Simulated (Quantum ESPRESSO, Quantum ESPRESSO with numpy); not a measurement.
# GaAs under biaxial strain, [111] free, part 2 of 2

How do the gap, the valleys and the masses of GaAs change in a film strained to its substrate, grown along [111]?

Quantum ESPRESSO 7.5; DFT PBE, spin-orbit coupling, plane waves, PseudoDojo fully relativistic norm-conserving pseudopotentials, table fr-pbe-0.4-standard.

So far, gap (eV): step 4 (band edges, strain +0 %) 0.408; step 6 (strain -0.005) 0.440; step 8 (strain 0.005) 0.331; step 10 (strain -0.01) 0.467; step 12 (strain 0.01) 0.256.

## (14) The series

This step: DFT PBE, spin-orbit coupling, plane waves, PseudoDojo fully relativistic norm-conserving pseudopotentials, table fr-pbe-0.4-standard (Quantum ESPRESSO with numpy post-processing).

In-plane strain imposed, axis 111 free; free axes keep the stress of the tabulated cell; members that ran out of time are missing. Series, by row:

```
imposed strain  strain of the first free axis  strain of the second free axis  pressure (GPa)  volume (Å³/atom)  gap (eV)  VBM  CBM  electron conductivity mass (m_e)  hole conductivity mass (m_e)  next valence level below the top (eV)  next conduction valley above the bottom (eV)
         -0.01                        0.00539                               -             4.6             22.26    0.4669    Γ    Γ                             0.034                             -                                 0.0782                                        0.3708
        -0.005                        0.00269                               -               4             22.42    0.4399    Γ    Γ                            0.0312                             -                                 0.0409                                        0.4271
             0                              0                               -            3.43             22.59    0.4081    Γ    Γ                            0.0282                         0.447                                      -                                        0.4857
         0.005                       -0.00269                               -            2.88             22.75    0.3313    Γ    Γ                            0.0251                             -                                 0.0417                                        0.4479
          0.01                       -0.00539                               -            2.35             22.92    0.2562    Γ    Γ                            0.0221                             -                                 0.0809                                        0.4117
```

## (15) Cell, strain -2 %

A run of this session that gave no result, listed at the end.

This step: DFT PBE, spin-orbit coupling, plane waves, PseudoDojo fully relativistic norm-conserving pseudopotentials, table fr-pbe-0.4-standard (Quantum ESPRESSO 7.5).

Contents of relax.in:

```
&control
   calculation = 'relax'
   prefix = 'x'
   outdir = './tmp'
   pseudo_dir = './pseudo'
   tprnfor = .true.
   tstress = .true.
   forc_conv_thr = 1.5d-04
   etot_conv_thr = 1.0d-06
   nstep = 40
/
&system
   ibrav = 0
   nat = 2
   ntyp = 2
   ecutwfc = 84.0
   occupations = 'smearing'
   smearing = 'gaussian'
   degauss = 0.001
   noncolin = .true.
   lspinorb = .true.
/
&electrons
   conv_thr = 1.0d-10
   mixing_beta = 0.7
   electron_maxstep = 100
/
&ions
/
ATOMIC_SPECIES
 Ga     69.7230  Ga.upf
 As     74.9216  As.upf
CELL_PARAMETERS angstrom
     0.058446694    2.828759694    2.828759694
     2.828759694    0.058446694    2.828759694
     2.828759694    2.828759694    0.058446694
ATOMIC_POSITIONS crystal
 Ga     0.000000000   0.000000000   0.000000000
 As     0.750000000   0.750000000   0.750000000
K_POINTS automatic
 8 8 8 0 0 0
```

Started as:

```console
$ OMP_NUM_THREADS=1 mpirun -n 4 pw.x -nk 4 -in relax.in > relax.out
```

Elapsed: 5.1 min, on 4 MPI ranks of Arm Neoverse V1, shared host; peak memory 0.13 GiB.

The run was cut off at the time limit before the relaxation met all its tests.

## (16) Cell, strain +2 %

The cell differs from the one that the last finished run ended in (α 58.6 → 61.4°, β 58.6 → 61.4°, γ 58.6 → 61.4°; other edges change by under 0.2 %).

Edit relax.in of step 15 so:

```diff
@@ -33,5 +33,5 @@
 CELL_PARAMETERS angstrom
-     0.058446694    2.828759694    2.828759694
-     2.828759694    0.058446694    2.828759694
-     2.828759694    2.828759694    0.058446694
+    -0.057994398    2.825392602    2.825392602
+     2.825392602   -0.057994398    2.825392602
+     2.825392602    2.825392602   -0.057994398
 ATOMIC_POSITIONS crystal
```

The job ended after 4.5 min (4 MPI ranks; peak memory 0.13 GiB).

The run was cut off at the time limit before the relaxation met all its tests.

## (17) Cell, strain -3 %

The cell differs from the one that the last finished run ended in (α 58.6 → 58.0°, β 58.6 → 58.0°, γ 58.6 → 58.0°; other edges change by under 0.2 %).

Edit relax.in of step 16 so:

```diff
@@ -33,5 +33,5 @@
 CELL_PARAMETERS angstrom
-    -0.057994398    2.825392602    2.825392602
-     2.825392602   -0.057994398    2.825392602
-     2.825392602    2.825392602   -0.057994398
+     0.086991597    2.829036097    2.829036097
+     2.829036097    0.086991597    2.829036097
+     2.829036097    2.829036097    0.086991597
 ATOMIC_POSITIONS crystal
```

It took 3.9 min on 4 MPI ranks; peak memory 0.13 GiB.

The run was cut off at the time limit before the relaxation met all its tests.

## (18) Cell, strain +3 %

The cell differs from the one that the last finished run ended in (α 58.6 → 62.0°, β 58.6 → 62.0°, γ 58.6 → 62.0°; other edges change by under 0.2 %).

Edit relax.in of step 17 so:

```diff
@@ -33,5 +33,5 @@
 CELL_PARAMETERS angstrom
-     0.086991597    2.829036097    2.829036097
-     2.829036097    0.086991597    2.829036097
-     2.829036097    2.829036097    0.086991597
+    -0.086991597    2.824663903    2.824663903
+     2.824663903   -0.086991597    2.824663903
+     2.824663903    2.824663903   -0.086991597
 ATOMIC_POSITIONS crystal
```

Elapsed: 3.5 min, on 4 MPI ranks; peak memory 0.13 GiB.

The run was cut off at the time limit before the relaxation met all its tests.

## (19) Outcome

```yaml
strain_minus_1: gap 0.467 eV, electron conductivity mass 0.034 mₑ
strain_minus_0p5: gap 0.440 eV, electron conductivity mass 0.0312 mₑ
strain_plus_0: gap 0.408 eV, electron conductivity mass 0.0282 mₑ
strain_plus_0p5: gap 0.331 eV, electron conductivity mass 0.0251 mₑ
strain_plus_1: gap 0.256 eV, electron conductivity mass 0.0221 mₑ
```

Under compression the gap changes by +59 meV for each per cent of compression (line through 3 points, worst residual 2 meV). Under tension the gap changes by -152 meV for each per cent of tension (line through 3 points, worst residual 1 meV). At small strain the free axis responds with -0.54 times the imposed strain. The strain splits the valence top: the next level lies 78 meV below it at -1 % and 81 meV below it at +1 %. The structure type is kept, and no dislocations or phase changes relieve the strain. Valleys keep the names that they have in the unstrained crystal. Masses in the series are curvatures where the edge is a single band and thermal averages where it is degenerate or crowded, so they are not all alike in kind. Semilocal functionals usually give gaps that are too small, and light masses that are too light along with them.

[Launcher and loader lines and one remark on files are left out of these logs.]

[Logs are printed without paths, hosts, clocks, repeated set-up lines and the standing remarks that a program may print on its own settings, such as how far it seeks lower states.]

[Hosts, paths, dates, database ids (printed as entryN), source tags and the programs' standing remarks are cut or masked in the printed files.]
